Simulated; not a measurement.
## WS2 (Tungstenite): a band-gap study from PBE to G0W0 at the band limit

The study climbs from cheap functionals to G0W0 on WS2 (Tungstenite) and then asks what each convergence step is worth.

Program: an electronic-structure code. Level of theory: density functionals, hybrids, G0W0, plane waves, PAW. Results are calculated unless marked as measured.

## Step 1: The starting structure

It takes space group P6_3/mmc (No. 194, hexagonal). Conventional cell: a = 3.153 Å, b = 3.153 Å, c = 12.323 Å, α = 90.00°, β = 90.00°, γ = 120.00°. Nearest to W lie 6 S at 2.40 Å. Nearest to S lie 3 W at 2.40 Å. Farther neighbours and most contacts between anions are not listed.

The cell and positions come from the Crystallography Open Database and are kept as given unless a step says otherwise. Spin-orbit coupling is left out unless a step names it. The default PAW set here is soft_2. Its files were made with PBE.

## Step 2: PBE bands

Levels along a band path, at the cheap level, show where the edges lie and whether the meshes to come will hold them.

This step: DFT, PBE, plane waves, PAW.

File input.yaml:

```yaml
crystal:
  lattice:
    - [3.1532, 0.0, 0.0]
    - [-1.5766, 2.7307513032, 0.0]
    - [0.0, 0.0, 12.323]
  atoms:
    - { symbol: W, position: [0.3333333333, 0.6666666667, 0.25] }
    - { symbol: W, position: [0.6666666667, 0.3333333333, 0.75] }
    - { symbol: S, position: [0.3333333333, 0.6666666667, 0.6225] }
    - { symbol: S, position: [0.6666666667, 0.3333333333, 0.1225] }
    - { symbol: S, position: [0.3333333333, 0.6666666667, 0.8775] }
    - { symbol: S, position: [0.6666666667, 0.3333333333, 0.3775] }
kpoints:
  mp_grid: { grid: [12, 12, 2] }
  band_path:
    path:
      - [[0.0, 0.0, 0.0], [0.5, 0.0, 0.0], [0.33333333, 0.33333333, 0.0], [0.0, 0.0, 0.0], [0.0, 0.0, 0.5], [0.5, 0.0, 0.5], [0.33333333, 0.33333333, 0.5], [0.0, 0.0, 0.5]]
      - [[0.5, 0.0, 0.5], [0.5, 0.0, 0.0]]
      - [[0.33333333, 0.33333333, 0.5], [0.33333333, 0.33333333, 0.0]]
    npoints: 10
hamiltonian:
  xc: pbe
scf:
  occupations: { method: fermi_dirac, width: 0.02 }
  n_extra_bands: 6
output:
  eigenvalues: true
  forces: true
  stress: true
  write_density: true
  write_potential: true
  elf: true
  volumetric_format: npy
```

Command:

```console
$ dft run input.yaml --threads 2 --pin off --max-ram 92160MiB --backend cuda --events-out ev --progress --plain --runs-dir out --devices 1 --max-vram 13GiB  # rebuilt from the run's record
```

Numbers of over 12 decimals in the logs are rounded to 6 here.

The program printed:

```text
scf.n_extra_bands = 6 over 26 filled bands (N_el = 52.0): the run solves 32 bands
GPUs: using 1 of 1 available (devices: 1).
Engine: dft, x86_64-unknown-linux-gnu
Pseudopotentials: kind: paw
Pseudopotential: W, paw, valence charge 14, recommended cutoff 420 eV (normal), W.paw
Pseudopotential: S, paw, valence charge 6, recommended cutoff 420 eV (normal), S.paw
Functional definition: PBE
  parameter kappa = 0.804
  parameter beta = 0.066725
  exchange = pbe_x(kappa = kappa, mu = beta*pi^2/3)
  correlation = pbe_c(beta = beta)
device memory: the entry about to start is reckoned to put 2.7 GiB on a device that reports 71.7 GiB free (of which the cap on the GPU budget leaves the run 13.0 GiB)
GPU FFT provider: cuFFT
GPU libraries: cuBLAS 13.8.2, cuFFT 12.4.0, cuSOLVER 12.3.4
Crystal: 6 atoms, lattice volume = 106.108 Å³
Basis set: ecut = 420 eV, 2057 PW (Γ), exchange–correlation on 48×48×180 points (8 copies of the dense FFT grid, shifted against one another)
Bands: 32, of which v1, the nominal top of the filled ones, is band 26 counted from 1 (25 counted from 0)
Symmetry: 24 space group operations
Space group: P63/mmc (ITA 194), of the structure as read, at distance tolerance 4.7e-5 Å
k-points: 38 of 288
Non-local potential: W, projectors of the file, l = 0: 3, l = 1: 2, l = 2: 2, l = 3: 1
Non-local potential: S, projectors of the file, l = 0: 2, l = 1: 2, l = 2: 2
PAW form: soft (Blöchl's): semilocal exchange-correlation on the pseudo side does not see the compensation charge
PAW one-centre angular grid: W, 590 points (default); XC on 64 Gauss nodes
PAW one-centre angular grid: S, 110 points (default); XC on 64 Gauss nodes
Initial density: superposition of atomic densities (neutral atoms: chi_scale 0, normalization atom), corrected by the library's trained network
Initial wavefunctions: pseudopotential atomic-orbital guess
GPU buffer pool allocated for 51840 grid points (all kernels)
GPU transforms: local potential and band sums: pruned to the plane-wave sphere, on 24×24×90
Functional: x = pbe(κ = 0.804, μ = 0.219515), c = pbe(β = 0.066725)
SCF iter   1: F=—  HF=-24382.733772 eV  |F-HF|=—  |Δ(HF+E_count)|=         —  Δρ=5.20e-3  dr2=1.33e-2  ethr=1.77e-3  ⟨swp⟩=6.9  Hψ=5865  notcnv=0
preconditioner: auto → Resta (q_TF=auto, 2.423 Å⁻¹)  ε∞=7.5  [insulator: Δε(μ)=0.973 eV  Ē_g=8.457 eV  σ=0.020 eV  W_gap=1.00  n_scr=26 (ndim 8)  ℏωp=21.6 eV  f_vac=0.016  D(μ)=0.00/eV (n_scr^D=0)  ε∞_Penn≈7.5]
SCF iter   2: F=—  HF=-24382.738634 eV  |F-HF|=—  |Δ(HF+E_count)|=   4.86e-3  Δρ=2.82e-3  dr2=2.31e-3  ethr=2.56e-5  ⟨swp⟩=2.3  Hψ=2152  notcnv=0  defer=19
SCF iter   3: F=—  HF=-24382.742715 eV  |F-HF|=—  |Δ(HF+E_count)|=   4.08e-3  Δρ=1.03e-3  dr2=3.99e-4  ethr=4.45e-6  ⟨swp⟩=2.0  Hψ=1913  notcnv=0  defer=19
SCF iter   4: F=—  HF=-24382.743347 eV  |F-HF|=—  |Δ(HF+E_count)|=   6.32e-4  Δρ=7.75e-5  dr2=1.01e-5  ethr=7.68e-7  ⟨swp⟩=2.0  Hψ=1873  notcnv=0  defer=19
SCF iter   5: F=—  HF=-24382.743549 eV  |F-HF|=—  |Δ(HF+E_count)|=   2.01e-4  Δρ=2.17e-5  dr2=5.84e-7  ethr=1.95e-8  ⟨swp⟩=2.0  Hψ=1763  notcnv=0  defer=19
SCF iter   6: F=-24382.743549 eV  HF=-24382.743549 eV  |F-HF|=4.26e-8  |Δ(HF+E_count)|=   2.45e-7  Δρ=6.64e-6  dr2=6.03e-8  ethr=1.92e-10  ⟨swp⟩=11.8  Hψ=9459  notcnv=0
SCF 1 converged in 6 iterations: F = -24382.743549 eV  dr2 = 6.03e-8
[...]
device memory: the entry about to start is reckoned to put 1.3 GiB on a device that reports 70.3 GiB free (of which the cap on the GPU budget leaves the run 13.0 GiB)
NSCF: frozen V_eff on 93 k-points
SCF converged after 6 iterations
Free energy (F): -24382.743549 eV
Harris-Foulkes:  -24382.743549 eV  (|F-HF|=4.26e-8)
Internal energy: -24382.743549 eV  (E = F + TS)
E sigma→0 (E₀):  -24382.743549 eV
Fermi energy:    12.243056 eV
--- Per-component energies (eV) ---
  E_band       = -370.206588
  E_kinetic    = 1334.906265
  E_local      = -3493.843113  (includes V_loc(G=0)·N_el)
  E_nonlocal   = 114.810623
  E_hartree    = 1387.807979
  E_xc         = -925.295092
  E_vxc        = -831.406469  (∫ρ·V_xc dr)
  E_paw        = -19526.365144  (= ΣΔE_a)
  E_vpaw       = -270.293418  (= ΣTr[D̂ρ^β])
  E_aug_tail   = -0.000124  (compensation charges beyond the density's cutoff)
  E_ewald      = -3274.764942
  E_smearing   = -0.000000  (= −TS)
  E_closure    = -0.000000  (closes the sum)
  Σ components = -24382.743549   (vs F -24382.743549, Δ=0.00e0)
--- Forces (eV/Å), atoms counted from 1 ---
  atom   1  W     -0.00000000    -0.00000000    -0.00000000
  atom   2  W      0.00000000     0.00000000     0.00000000
  atom   3  S      0.00000000    -0.00000000    -0.11202480
  atom   4  S      0.00000000     0.00000000    -0.11202480
  atom   5  S      0.00000000    -0.00000000     0.11202480
  atom   6  S      0.00000000     0.00000000     0.11202480
  max |Σ_I F_I| component: 2.78e-17 eV/Å
--- Stress (GPa, compression-positive) ---
        4.377845       0.000000      -0.000000
        0.000000       4.377845       0.000000
       -0.000000       0.000000       4.349057
  P = ⅓ Tr σ = 4.3682 GPa (43.682 kbar)
--- Band table (eV; the first three rows and the last of 38) ---
  k-point 0: bands = [... 22 lower, 9.5826, 10.2601, 10.5466, 11.7729, 14.0830, 14.0830, 14.0935, 14.0935, ... 2 higher]
  k-point 1: bands = [... 22 lower, 9.5558, 9.5558, 11.4548, 11.4548, 14.0756, 14.0756, 14.0756, 14.0756, ... 2 higher]
  k-point 2: bands = [... 22 lower, 9.5850, 10.4290, 10.5611, 11.5473, 13.9545, 13.9825, 14.0176, 14.0424, ... 2 higher]
  k-point 37: bands = [... 22 lower, 8.6639, 8.6639, 11.1187, 11.1187, 13.0733, 13.0733, 14.3555, 14.3555, ... 2 higher]
```

The job ended after 6.5 s (1 × NVIDIA H100 80GB HBM3 (shared by 6 runs) with 2 threads of AMD EPYC 7R13 (Zen 3), shared host; peak memory 0.98 GiB).

Reading the cycles: dr2 is the Hartree energy of the density residual (eV), the measure of convergence; HF is the Harris–Foulkes estimate of the energy, which meets the free energy F at convergence.

This step gave:

| Item | Value |
| --- | --- |
| pressure | 4.368 GPa |
| filled bands | 26 |
| gap | 0.9762 eV |
| valence top at | Γ |
| conduction bottom at | k = (0.167, 0.167, 0.000) |
| least direct gap | 1.839 eV |

The gap is indirect, with the least direct gap 0.86 eV higher. The pressure of 4 GPa says that this functional would expand the cell; it is kept.

Electronic bands along the path, in eV, zero at the top of the highest nominally filled band:

| point | band 23 | band 24 | band 25 | band 26 | band 27 | band 28 | band 29 | band 30 |
| --- | --- | --- | --- | --- | --- | --- | --- | --- |
| Γ | -2.19 | -1.51 | -1.23 | 0.00 | 2.31 | 2.31 | 2.32 | 2.32 |
| halfway | -2.57 | -1.88 | -1.63 | -1.49 | 1.35 | 1.85 | 2.07 | 2.30 |
| M | -1.97 | -1.76 | -1.71 | -1.53 | 2.32 | 2.37 | 2.60 | 2.90 |
| halfway | -3.01 | -2.62 | -1.22 | -0.96 | 1.95 | 2.06 | 2.69 | 2.90 |
| K | -2.93 | -2.93 | -0.75 | -0.54 | 1.30 | 1.30 | 2.05 | 3.28 |
| halfway | -2.11 | -1.85 | -1.54 | -1.51 | 0.98 | 1.83 | 2.07 | 2.19 |
| Γ | -2.19 | -1.51 | -1.23 | 0.00 | 2.31 | 2.31 | 2.32 | 2.32 |
| halfway | -2.20 | -2.13 | -0.74 | -0.08 | 2.31 | 2.31 | 2.31 | 2.31 |
| A | -2.22 | -2.22 | -0.32 | -0.32 | 2.30 | 2.30 | 2.30 | 2.30 |
| halfway | -2.35 | -2.35 | -1.51 | -1.51 | 1.77 | 1.77 | 1.95 | 1.95 |
| L | -1.86 | -1.86 | -1.60 | -1.60 | 2.34 | 2.34 | 2.78 | 2.78 |
| halfway | -2.88 | -2.88 | -1.08 | -1.08 | 2.01 | 2.01 | 2.86 | 2.86 |
| H | -3.11 | -3.11 | -0.65 | -0.65 | 1.30 | 1.30 | 2.58 | 2.58 |
| halfway | -2.04 | -2.04 | -1.52 | -1.52 | 1.38 | 1.38 | 2.21 | 2.21 |
| A | -2.22 | -2.22 | -0.32 | -0.32 | 2.30 | 2.30 | 2.30 | 2.30 |
| jump to L | -1.86 | -1.86 | -1.60 | -1.60 | 2.34 | 2.34 | 2.78 | 2.78 |
| halfway | -1.94 | -1.79 | -1.67 | -1.55 | 2.33 | 2.36 | 2.66 | 2.87 |
| M | -1.97 | -1.76 | -1.71 | -1.53 | 2.32 | 2.37 | 2.60 | 2.90 |
| jump to H | -3.11 | -3.11 | -0.65 | -0.65 | 1.30 | 1.30 | 2.58 | 2.58 |
| halfway | -3.01 | -3.01 | -0.72 | -0.58 | 1.30 | 1.30 | 2.20 | 3.04 |
| K | -2.93 | -2.93 | -0.75 | -0.54 | 1.30 | 1.30 | 2.05 | 3.28 |

Valence density in the ac plane at fractional y = 0.333, with atoms of W and S within 0.2 Å of it. It is the smooth field of the valence electrons, not physical close to the nuclei.

Ten steps, logarithmic in the rise over the least value, from '_' (0.0 e/Å³) to '@' (5.2 e/Å³), each cell a mean:
```
..............__________________
------------::::....______....::
====++++++====----::::::::::----
==++++++++======================
==============++##%%%%%%%%##**++
====------==**%%@@@@@@@@@@@@%%**
====----====++##%%@@@@@@@@@@%%**
==============++++**####****++==
==++++++++======--------------==
============----::::......::::--
::::----::::::....__________....
________________________________
..__________..::----====----::::
--::......::--++++**********++==
==--::::--==++******====++****++
==--------==++********++******++
==============++++++++++++++++==
==++******++======----------====
==++++++++++====================
====----====++++************++++
==--------==++******++==++****++
==--::::::--==++**************++
::..____..::--==++++++++++++==--
______________..::::::::::::....
```
Columns run along a (3.2 Å), rows up along c (12.3 Å). Atoms in or near the plane, at fractional coordinates: W at (0.67, 0.75), S at (0.67, 0.12), S at (0.67, 0.38).

Electrostatic potential energy in the ac plane at fractional y = 0.333, with atoms of W and S within 0.2 Å of it. With pseudopotentials it is smooth inside the atoms' cores, unlike the true potential.

Ten even steps from '0' (-41 eV) to '9' (16 eV), each cell a mean:
```
9999999999999999
9988999999999999
8877788999999999
8888888888778888
8899887642212357
7899875200000014
7899886300000025
8888888765445678
8877788999889998
8888889999999999
9999999999999999
9999999999999999
9999999999999999
9999999864444578
8999997522343247
8999988632222357
8877788877667788
7655567889999888
7666677888888888
8888888765444678
8999987522332247
8999998532332257
9999999887666789
9999999999999999
```
Columns run along a (3.2 Å; values clipped at the 3rd and 97th percentile), rows up along c (12.3 Å). Atoms in or near the plane, at fractional coordinates: W at (0.67, 0.75), S at (0.67, 0.12), S at (0.67, 0.38).

## Step 3: LDA

Another semilocal functional, at almost no cost, to see the spread among them.

This step: DFT, LDA, plane waves, PAW.

File input.yaml:

```yaml
crystal:
  lattice:
    - [3.1532, 0.0, 0.0]
    - [-1.5766, 2.7307513032, 0.0]
    - [0.0, 0.0, 12.323]
  atoms:
    - { symbol: W, position: [0.3333333333, 0.6666666667, 0.25] }
    - { symbol: W, position: [0.6666666667, 0.3333333333, 0.75] }
    - { symbol: S, position: [0.3333333333, 0.6666666667, 0.6225] }
    - { symbol: S, position: [0.6666666667, 0.3333333333, 0.1225] }
    - { symbol: S, position: [0.3333333333, 0.6666666667, 0.8775] }
    - { symbol: S, position: [0.6666666667, 0.3333333333, 0.3775] }
kpoints:
  mp_grid: { grid: [12, 12, 2] }
  band_path:
    path:
      - [0.0, 0.0, 0.0]
      - [0.5, 0.0, 0.0]
      - [0.33333333, 0.33333333, 0.0]
      - [0.0, 0.0, 0.5]
      - [0.5, 0.0, 0.5]
      - [0.33333333, 0.33333333, 0.5]
      - [0.1666666667, 0.1666666667, 0.0]
    npoints: 1
hamiltonian:
  xc: lda
scf:
  occupations: { method: fixed }
  n_extra_bands: 6
output:
  eigenvalues: true
  forces: true
  stress: true
```

The program printed:

```text
[...]
GPUs: using 1 of 1 available (devices: 1).
[...]
GPU FFT provider: cuFFT
GPU libraries: cuBLAS 13.8.2, cuFFT 12.4.0, cuSOLVER 12.3.4
Crystal: 6 atoms, lattice volume = 106.108 Å³
Basis set: ecut = 420 eV, 2057 PW (Γ)
Bands: 32, of which v1, the nominal top of the filled ones, is band 26 counted from 1 (25 counted from 0)
Symmetry: 24 space group operations
[...]
k-point 0: bands = [... 22 lower, 9.3175, 10.0438, 10.2215, 11.5023, 13.7936, 13.7936, 13.8041, 13.8041, ... 2 higher]
  k-point 1: bands = [... 22 lower, 9.2908, 9.2908, 11.1845, 11.1845, 13.7871, 13.7871, 13.7871, 13.7871, ... 2 higher]
  k-point 2: bands = [... 22 lower, 9.3258, 10.2167, 10.2410, 11.2760, 13.6663, 13.6788, 13.7389, 13.7431, ... 2 higher]
  k-point 37: bands = [... 22 lower, 8.4295, 8.4295, 10.8214, 10.8214, 12.7594, 12.7594, 13.9907, 13.9907, ... 2 higher]
[key lines of the parts left out:]
SCF converged after 7 iterations
Free energy (F): -23743.349856 eV
Fermi energy:    11.502344 eV
P = ⅓ Tr σ = -3.9117 GPa (-39.117 kbar)
```

It took 5.2 s on 1 × NVIDIA H100 80GB HBM3 (shared by 6 runs) with 2 threads; peak memory 0.93 GiB; 5.2 s of CPU time.

This step gave:

- pressure: -3.912 GPa
- gap: 0.9014 eV
- valence top at: Γ
- conduction bottom at: k = (0.167, 0.167, 0.000)
- least direct gap: 1.815 eV

The gap stands −0.07 eV against PBE.

## Step 4: PBE+SOC

Spin-orbit coupling can split or shift the edges; a non-collinear run measures by how much.

This step: DFT, PBE with spin-orbit coupling, plane waves, PAW.

Edit input.yaml of step 3 so:

```diff
@@ -25,6 +25,9 @@
 hamiltonian:
-  xc: lda
+  xc: pbe
 scf:
-  occupations: { method: fixed }
-  n_extra_bands: 6
+  occupations: { method: fermi_dirac, width: 0.02 }
+  n_extra_bands: 12
+magnetization:
+  noncollinear: true
+  spin_orbit: true
 output:
@@ -33 +36,5 @@
   stress: true
+  write_density: true
+  write_potential: true
+  elf: true
+  volumetric_format: npy
```

The program printed:

```text
[...]
GPUs: using 1 of 1 available (devices: 1).
[...]
non-collinear run that drives no moment, with spin-orbit: no starting moment large enough to seed its density (crystal.atoms[].spin), no starting occupations that ask for one, no magnetisation constraint and no magnetic field, so the semilocal B_xc is pinned to zero
[...]
k-point 1: bands = [... 48 lower, 11.4755, 11.4755, 11.4755, 11.4755, 14.0076, 14.0076, 14.0076, 14.0076, ... 8 higher]
  k-point 2: bands = [... 48 lower, 10.6038, 10.6038, 11.5672, 11.5672, 13.8480, 13.8480, 13.8867, 13.8867, ... 8 higher]
  k-point 37: bands = [... 48 lower, 10.9200, 10.9200, 11.3341, 11.3341, 13.0321, 13.0321, 13.0681, 13.0681, ... 8 higher]
[key lines of the parts left out:]
SCF converged after 9 iterations
Magnetization: |M| = 0.0000 μB,  M = (+0.0000, +0.0000, +0.0000) μB
Free energy (F): -24431.956395 eV
Fermi energy:    12.241800 eV
P = ⅓ Tr σ = 4.2959 GPa (42.959 kbar)
```

Elapsed: 12 s, on 1 × NVIDIA H100 80GB HBM3 (shared by 6 runs) with 2 threads; peak memory 1.2 GiB; 14 s of CPU time.

Numbers from this step:

```
pressure             : 4.296 GPa
gap                  : 0.9308 eV
valence top at       : Γ
conduction bottom at : k = (0.167, 0.167, 0.000)
least direct gap     : 1.648 eV
```

The gap stands −0.05 eV against PBE.

## Step 5: r2SCAN

r2SCAN sits between gradient functionals and hybrids in what it does to gaps, at little more than semilocal cost.

This step: DFT, r2SCAN, plane waves, PAW.

Edit input.yaml of step 4 so:

```diff
@@ -25,9 +25,6 @@
 hamiltonian:
-  xc: pbe
+  xc: r2scan
 scf:
-  occupations: { method: fermi_dirac, width: 0.02 }
-  n_extra_bands: 12
-magnetization:
-  noncollinear: true
-  spin_orbit: true
+  occupations: { method: fixed }
+  n_extra_bands: 6
 output:
@@ -36,5 +33 @@
   stress: true
-  write_density: true
-  write_potential: true
-  elf: true
-  volumetric_format: npy
```

The program printed:

```text
[...]
GPUs: using 1 of 1 available (devices: 1).
[...]
GPU FFT provider: cuFFT
GPU libraries: cuBLAS 13.8.2, cuFFT 12.4.0, cuSOLVER 12.3.4
Crystal: 6 atoms, lattice volume = 106.108 Å³
Basis set: ecut = 500 eV, 2685 PW (Γ), exchange–correlation on 96×96×360 points (64 copies of the dense FFT grid, shifted against one another)
[...]
k-point 0: bands = [... 22 lower, 9.3155, 10.0063, 10.3862, 11.6498, 14.1130, 14.1130, 14.1246, 14.1246, ... 2 higher]
  k-point 1: bands = [... 22 lower, 9.2873, 9.2873, 11.3083, 11.3083, 14.1026, 14.1026, 14.1026, 14.1026, ... 2 higher]
  k-point 2: bands = [... 22 lower, 9.3180, 10.1829, 10.3973, 11.4162, 13.9660, 14.0135, 14.0300, 14.0793, ... 2 higher]
  k-point 37: bands = [... 22 lower, 8.3573, 8.3573, 10.9483, 10.9483, 13.0309, 13.0309, 14.3886, 14.3886, ... 2 higher]
[key lines of the parts left out:]
SCF converged after 7 iterations
Free energy (F): -24423.244318 eV
Fermi energy:    11.649754 eV
P = ⅓ Tr σ = 2.3599 GPa (23.599 kbar)
```

It took 8.7 s on 1 × NVIDIA H100 80GB HBM3 (shared by 6 runs) with 2 threads; peak memory 1 GiB.

Numbers from this step:

```
pressure             : 2.360 GPa
gap                  : 1.085 eV
valence top at       : Γ
conduction bottom at : k = (0.167, 0.167, 0.000)
least direct gap     : 1.968 eV
```

The gap stands +0.11 eV against PBE.

## Step 6: HSE06

The screened hybrid is the usual rung above semilocal functionals: a quarter of exact exchange, cut off beyond a few ångström.

This step: DFT, HSE06, plane waves, PAW.

Edit input.yaml of step 5 so:

```diff
@@ -13,3 +13,3 @@
 kpoints:
-  mp_grid: { grid: [12, 12, 2] }
+  mp_grid: { grid: [6, 6, 2] }
   band_path:
@@ -25,3 +25,3 @@
 hamiltonian:
-  xc: r2scan
+  xc: hse06
 scf:
@@ -31,3 +31 @@
   eigenvalues: true
-  forces: true
-  stress: true
```

The program printed:

```text
[...]
GPUs: using 1 of 1 available (devices: 1).
[...]
davidson cushion auto → on  (no smearing: the cushion is to keep the highest requested band from converging to the state above it; pin scf.eigensolver.cushion to override)
[...]
GPU FFT provider: cuFFT
GPU libraries: cuBLAS 13.8.2, cuFFT 12.4.0, cuSOLVER 12.3.4
Crystal: 6 atoms, lattice volume = 106.108 Å³
Basis set: ecut = 420 eV, 2057 PW (Γ)
[...]
Fermi energy:    11.446487 eV
[...]
--- Band table (eV; the first three rows and the last of 14) ---
  k-point 0: bands = [... 22 lower, 9.0040, 9.6272, 10.1106, 11.4465, 14.4546, 14.4546, 14.4593, 14.4593, ... 2 higher]
  k-point 1: bands = [... 22 lower, 8.9730, 8.9730, 11.0778, 11.0778, 14.4405, 14.4405, 14.4405, 14.4405, ... 2 higher]
  k-point 2: bands = [... 22 lower, 8.7854, 9.6873, 10.0426, 10.5167, 13.6049, 14.0641, 14.3119, 14.3216, ... 2 higher]
  k-point 13: bands = [... 22 lower, 7.8677, 7.8677, 10.7592, 10.7592, 13.2163, 13.2163, 14.7602, 14.7602, ... 2 higher]
[key lines of the parts left out:]
Free energy (F): -24386.849043 eV
```

It took 18 s on 1 × NVIDIA H100 80GB HBM3 (shared by 6 runs) with 2 threads; peak memory 1.3 GiB.

Numbers from this step:

| Property | Result |
| --- | --- |
| gap | 1.501 eV |
| valence top at | Γ |
| conduction bottom at | k = (0.167, 0.167, 0.000) |
| least direct gap | 2.335 eV |

The gap stands +0.52 eV against PBE.

(Part 1 of 3 ends here.)

[Paths, hosts, dates, memory and timing lines, banners, echoed tables and standing remarks are left out of the program output.]

[Logs are printed without paths, hosts, clocks, repeated set-up lines and the standing remarks that a program may print on its own settings, such as how far it seeks lower states.]

[Runs of the session that timed out or met a known fault of the program may be left out.]

[Cells called generated may have been cut or substituted from an entry of the Crystallography Open Database or the Materials Project.]

[Hosts, paths, dates, database ids (printed as entryN), source tags and the programs' standing remarks are cut or masked in the printed files.]
